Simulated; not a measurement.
# Magnetic state of MnB from several starts

Wanted: the moments of MnB and the energy of each order that was tried.

Program: an electronic-structure code. Level of theory: PBEsol; plane-wave spin-polarised DFT, collinear, default PAW files, self-consistent single point. Results are calculated unless marked as measured.

Report form: the programs' logs are mostly left out.

### Step 1. Set-up

It takes space group Pnma (No. 62, orthorhombic). The conventional cell has a = 5.563 Å, b = 2.977 Å, c = 4.147 Å, α = 90.00°, β = 90.00°, γ = 90.00°. Nearest to Mn lie 7 B at 2.19 to 2.25 Å. Nearest to B lie 2 B at 1.80 Å and 7 Mn at 2.19 to 2.25 Å. Farther neighbours are not listed.

### Step 2. Start 1: ferro ++++

A self-consistent run from these starting moments shows which magnetic state they lead to.

All moments start parallel, the simplest order.

File input.yaml:

```yaml
crystal:
  lattice:
    - [5.563182, 0.0, 0.0]
    - [0.0, 2.97685, 0.0]
    - [0.0, 0.0, 4.147243]
  atoms:
    - { symbol: Mn, position: [0.17588, 0.25, 0.12083], spin: 3.5 }
    - { symbol: Mn, position: [0.32412, 0.75, 0.62083], spin: 3.5 }
    - { symbol: Mn, position: [0.67588, 0.25, 0.37917], spin: 3.5 }
    - { symbol: Mn, position: [0.82412, 0.75, 0.87917], spin: 3.5 }
    - { symbol: B, position: [0.0341, 0.25, 0.6128] }
    - { symbol: B, position: [0.4659, 0.75, 0.1128] }
    - { symbol: B, position: [0.5341, 0.25, 0.8872] }
    - { symbol: B, position: [0.9659, 0.75, 0.3872] }
magnetization:
  spin_polarized: true
kpoints:
  mp_grid: { grid: [6, 12, 8] }
hamiltonian:
  xc: pbesol
scf:
  occupations: { method: fermi_dirac, width: 0.05 }
  lower_state_search: "off"
checkpoint:
  write: ground.run
  compress: false
  write_wavefunctions: false
  write_every: 100000
```

The run is started by

```sh
$ dft run input.yaml --threads 4 --pin off --max-ram 15360MiB --backend cpu --events-out ev --progress --plain --runs-dir out
```

Wall time 14 s (4 threads of Arm Neoverse V2, shared host); peak memory 0.85 GiB; 52 s of CPU time.

Site moment by atom:

```tsv
atom	site moment (μB)
Mn1	1.86
Mn2	1.86
Mn3	1.86
Mn4	1.86
B5	-0.06
B6	-0.06
B7	-0.06
B8	-0.06
```

The run ends ferromagnetic, with moments up to 1.86 μB.

### Step 3. Run 2 (antiferro +−+−)

Now an order with opposed moments, at the same cutoff and smearing.

input.yaml, the sections that differ from step 2:

```yaml
crystal:
  lattice:
    - [5.563182, 0.0, 0.0]
    - [0.0, 2.97685, 0.0]
    - [0.0, 0.0, 4.147243]
  atoms:
    - { symbol: Mn, position: [0.17588, 0.25, 0.12083], spin: 3.5 }
    - { symbol: Mn, position: [0.32412, 0.75, 0.62083], spin: -3.5 }
    - { symbol: Mn, position: [0.67588, 0.25, 0.37917], spin: 3.5 }
    - { symbol: Mn, position: [0.82412, 0.75, 0.87917], spin: -3.5 }
    - { symbol: B, position: [0.0341, 0.25, 0.6128] }
    - { symbol: B, position: [0.4659, 0.75, 0.1128] }
    - { symbol: B, position: [0.5341, 0.25, 0.8872] }
    - { symbol: B, position: [0.9659, 0.75, 0.3872] }
# magnetization, kpoints, hamiltonian, scf, checkpoint: as in step 2
```

The job ended after 27 s (4 threads; peak memory 0.89 GiB; 1.8 min of CPU time).

Site moment by atom:

```tsv
atom	site moment (μB)
Mn1	1.45
Mn2	-1.45
Mn3	1.45
Mn4	-1.45
B5	0.01
B6	-0.01
B7	0.01
B8	-0.01
```

The run ends antiferromagnetic, with moments up to 1.45 μB, 87.9 meV an atom above the first run in free energy.

### Step 4. Start 3: antiferro ++−−

input.yaml, as its differences from that of step 3:

```diff
@@ -7,4 +7,4 @@
     - { symbol: Mn, position: [0.17588, 0.25, 0.12083], spin: 3.5 }
-    - { symbol: Mn, position: [0.32412, 0.75, 0.62083], spin: -3.5 }
-    - { symbol: Mn, position: [0.67588, 0.25, 0.37917], spin: 3.5 }
+    - { symbol: Mn, position: [0.32412, 0.75, 0.62083], spin: 3.5 }
+    - { symbol: Mn, position: [0.67588, 0.25, 0.37917], spin: -3.5 }
     - { symbol: Mn, position: [0.82412, 0.75, 0.87917], spin: -3.5 }
```

Wall time 28 s (4 threads); peak memory 0.88 GiB.

Site moment by atom:

```tsv
atom	site moment (μB)
Mn1	1.39
Mn2	1.39
Mn3	-1.39
Mn4	-1.39
B5	-0.02
B6	-0.02
B7	0.01
B8	0.01
```

The run ends antiferromagnetic, with moments up to 1.39 μB, 78.6 meV an atom above the first run in free energy.

### Step 5. Run 4 (antiferro q=(0,0,1/2) +−+−−+−+)

Wavevectors q are in fractions of the reciprocal vectors of the first cell as typed.

This order needs a doubled cell of 16 atoms.

File input.yaml:

```yaml
crystal:
  lattice:
    - [5.563182, 0.0, 0.0]
    - [0.0, 2.97685, 0.0]
    - [0.0, 0.0, 8.294486]
  atoms:
    - { symbol: Mn, position: [0.17588, 0.25, 0.060415], spin: 3.5 }
    - { symbol: Mn, position: [0.17588, 0.25, 0.560415], spin: -3.5 }
    - { symbol: Mn, position: [0.32412, 0.75, 0.310415], spin: 3.5 }
    - { symbol: Mn, position: [0.32412, 0.75, 0.810415], spin: -3.5 }
    - { symbol: Mn, position: [0.67588, 0.25, 0.189585], spin: -3.5 }
    - { symbol: Mn, position: [0.67588, 0.25, 0.689585], spin: 3.5 }
    - { symbol: Mn, position: [0.82412, 0.75, 0.439585], spin: -3.5 }
    - { symbol: Mn, position: [0.82412, 0.75, 0.939585], spin: 3.5 }
    - { symbol: B, position: [0.0341, 0.25, 0.3064] }
    - { symbol: B, position: [0.0341, 0.25, 0.8064] }
    - { symbol: B, position: [0.4659, 0.75, 0.0564] }
    - { symbol: B, position: [0.4659, 0.75, 0.5564] }
    - { symbol: B, position: [0.5341, 0.25, 0.4436] }
    - { symbol: B, position: [0.5341, 0.25, 0.9436] }
    - { symbol: B, position: [0.9659, 0.75, 0.1936] }
    - { symbol: B, position: [0.9659, 0.75, 0.6936] }
magnetization:
  spin_polarized: true
kpoints:
  mp_grid: { grid: [6, 12, 4] }
hamiltonian:
  xc: pbesol
scf:
  occupations: { method: fermi_dirac, width: 0.05 }
  lower_state_search: "off"
checkpoint:
  write: ground.run
  compress: false
  write_wavefunctions: false
  write_every: 100000
```

Run time: 4.4 min. Hardware: 4 threads; peak memory 4.3 GiB; 17 min of CPU time.

The run ends antiferromagnetic, with moments up to 1.67 μB; some typed moments turned over, 46.9 meV an atom above the first run in free energy.

### Step 6. Start 5: antiferro q=(0,1/2,1/2) +−+−+−−+

This order needs a doubled cell of 16 atoms.

This run holds the same structure in another cell (b 2.977 → 5.954 Å, c 8.294 → 5.105 Å, α 90.0 → 54.3°).

File input.yaml:

```yaml
crystal:
  lattice:
    - [5.563182, 0.0, 0.0]
    - [0.0, 5.9537, 0.0]
    - [0.0, 2.97685, 4.147243]
  atoms:
    - { symbol: Mn, position: [0.17588, 0.064585, 0.12083], spin: 3.5 }
    - { symbol: Mn, position: [0.17588, 0.564585, 0.12083], spin: -3.5 }
    - { symbol: Mn, position: [0.32412, 0.064585, 0.62083], spin: 3.5 }
    - { symbol: Mn, position: [0.32412, 0.564585, 0.62083], spin: -3.5 }
    - { symbol: Mn, position: [0.67588, 0.935415, 0.37917], spin: 3.5 }
    - { symbol: Mn, position: [0.67588, 0.435415, 0.37917], spin: -3.5 }
    - { symbol: Mn, position: [0.82412, 0.935415, 0.87917], spin: -3.5 }
    - { symbol: Mn, position: [0.82412, 0.435415, 0.87917], spin: 3.5 }
    - { symbol: B, position: [0.0341, 0.8186, 0.6128] }
    - { symbol: B, position: [0.0341, 0.3186, 0.6128] }
    - { symbol: B, position: [0.4659, 0.3186, 0.1128] }
    - { symbol: B, position: [0.4659, 0.8186, 0.1128] }
    - { symbol: B, position: [0.5341, 0.6814, 0.8872] }
    - { symbol: B, position: [0.5341, 0.1814, 0.8872] }
    - { symbol: B, position: [0.9659, 0.1814, 0.3872] }
    - { symbol: B, position: [0.9659, 0.6814, 0.3872] }
magnetization:
  spin_polarized: true
kpoints:
  mp_grid: { grid: [6, 8, 8] }
hamiltonian:
  xc: pbesol
scf:
  occupations: { method: fermi_dirac, width: 0.05 }
  lower_state_search: "off"
checkpoint:
  write: ground.run
  compress: false
  write_wavefunctions: false
  write_every: 100000
```

It took 72 s on 4 threads; peak memory 1.9 GiB.

The run ends antiferromagnetic, with moments up to 1.39 μB, 65.8 meV an atom above the first run in free energy.

### Step 7. Start 6: antiferro q=(1/2,0,0) +−+−−++−

This order needs a doubled cell of 16 atoms.

This run holds the same structure in another cell (a 5.563 → 11.126 Å, b 5.954 → 2.977 Å, c 5.105 → 4.147 Å, α 54.3 → 90.0°).

File input.yaml:

```yaml
crystal:
  lattice:
    - [11.126364, 0.0, 0.0]
    - [0.0, 2.97685, 0.0]
    - [0.0, 0.0, 4.147243]
  atoms:
    - { symbol: Mn, position: [0.08794, 0.25, 0.12083], spin: 3.5 }
    - { symbol: Mn, position: [0.58794, 0.25, 0.12083], spin: -3.5 }
    - { symbol: Mn, position: [0.16206, 0.75, 0.62083], spin: 3.5 }
    - { symbol: Mn, position: [0.66206, 0.75, 0.62083], spin: -3.5 }
    - { symbol: Mn, position: [0.33794, 0.25, 0.37917], spin: -3.5 }
    - { symbol: Mn, position: [0.83794, 0.25, 0.37917], spin: 3.5 }
    - { symbol: Mn, position: [0.41206, 0.75, 0.87917], spin: 3.5 }
    - { symbol: Mn, position: [0.91206, 0.75, 0.87917], spin: -3.5 }
    - { symbol: B, position: [0.01705, 0.25, 0.6128] }
    - { symbol: B, position: [0.51705, 0.25, 0.6128] }
    - { symbol: B, position: [0.23295, 0.75, 0.1128] }
    - { symbol: B, position: [0.73295, 0.75, 0.1128] }
    - { symbol: B, position: [0.26705, 0.25, 0.8872] }
    - { symbol: B, position: [0.76705, 0.25, 0.8872] }
    - { symbol: B, position: [0.48295, 0.75, 0.3872] }
    - { symbol: B, position: [0.98295, 0.75, 0.3872] }
magnetization:
  spin_polarized: true
kpoints:
  mp_grid: { grid: [3, 12, 8] }
hamiltonian:
  xc: pbesol
scf:
  occupations: { method: fermi_dirac, width: 0.05 }
  lower_state_search: "off"
checkpoint:
  write: ground.run
  compress: false
  write_wavefunctions: false
  write_every: 100000
```

Run time: 7.3 min. Hardware: 4 threads; peak memory 5.1 GiB.

Residual by cycle:

cycle, log10 residual and a bar from the least value:
```
        1        1.4 ##############################
        5        0.3 ####################
        8       -1.4 #####
       12       -1.1 ########
       16       -1.2 #######
       20       -1.0 ########
       23       -2.0 
       27       -1.3 ######
       31       -1.3 ######
       35       -1.8 #
       38       -1.2 ######
       42       -0.8 ##########
```

The run was cut off at its time limit.

After 42 cycles the residual stands at 0.17.

### Step 8. Ranking

Lowest of the starts tried; no proof of the ground state; «order kept» is no where a typed moment turned over or fell under 0.15 μB. Ranking, by row:

```tsv
typed order	final state	order kept	energy over the lowest (meV an atom)	energy (meV a magnetic atom)	largest moment (μB)	net moment (μB a cell)	atoms
ferro ++++	ferromagnetic	yes	0	0	1.86	7.561	8
antiferro q=(0,0,1/2) +-+--+-+	antiferromagnetic	no	46.9	93.8	1.666	0	16
antiferro q=(0,1/2,1/2) +-+-+--+	antiferromagnetic	yes	65.81	131.6	1.39	0	16
antiferro ++--	antiferromagnetic	yes	78.57	157.1	1.393	0.003	8
antiferro +-+-	antiferromagnetic	yes	87.88	175.8	1.455	0	8
```

### Step 9. Against a Heisenberg model

Couplings from a run on the lowest state (constrained moments), for some of the shells:

```tsv
pair	distance (Å)	mean J (meV)	range within the shell (meV)
Mn–Mn	2.66	20.6	0
Mn–Mn	2.68	16.7	0
Mn–Mn	2.98	13.6	3.8
Mn–Mn	3.99	-2.15	0
Mn–Mn	4.03	-2.08	0
Mn–Mn	4.15	2.36	0.97
Mn–Mn	4.21	3.95	0
Mn–Mn	4.98	-1.28	0
Mn–Mn	5.01	5.56	0
Mn–Mn	5.10	-2.42	2.2
```

With E = −Σ J e·e over ordered pairs, summed pair by pair out to 7.26 Å, the orders cost (meV a magnetic atom):

```tsv
typed order	self-consistent	from the couplings
ferro ++++	0.0	0.0
antiferro q=(0,1/2,1/2) +-+-+--+	131.6	192.9
antiferro ++--	157.1	157.5
antiferro +-+-	175.8	207.5
```

### Step 10. Outcome

| Item | Value |
| --- | --- |
| lowest state found | ferromagnetic (typed ferro ++++) |
| largest site moment in that state | 1.86 μB |
| net moment a cell in that state | 7.56 μB |
| next state | antiferromagnetic, 93.8 meV a magnetic atom higher |

What this shows: Of the runs that finished, the ferromagnetic state from the start «ferro ++++» lies lowest, with moments up to 1.86 μB, 94 meV a magnetic atom below the next, an antiferromagnetic state. 1 of 5 starts lost or turned typed moments, so their energies belong to the state reached, not the one typed. The couplings rank the orders otherwise than the self-consistent runs; why was not tested. Not in the ranking, since the run did not finish: «antiferro q=(1/2,0,0) +−+−−++−».

**Limits.** The k meshes of the cells are not all equivalent, which blurs small differences. Only free energies at a smearing of 0.05 eV are compared; with states at the Fermi level the differences shift at zero width. Only the starts of this study were tried, which is no proof of the ground state: further patterns and wavevectors are not in the ranking. The cell is a database entry; whether it is the phase that this substance takes at low temperature was not checked, so the results belong to this structure alone. The program's own search for lower states was off in the run that this rests on.

[Logs and program files are shortened in this print: banners, set-up blocks, solver, clock and traceback lines can be left out without a mark of their own.]

[Logs are printed without paths, hosts, clocks, repeated set-up lines and the standing remarks that a program may print on its own settings, such as how far it seeks lower states.]

[Hosts, paths, dates, database ids (printed as entryN), source tags and the programs' standing remarks are cut or masked in the printed files.]

[Where a cell is said to come from a database of computed structures, the database is the Materials Project.]
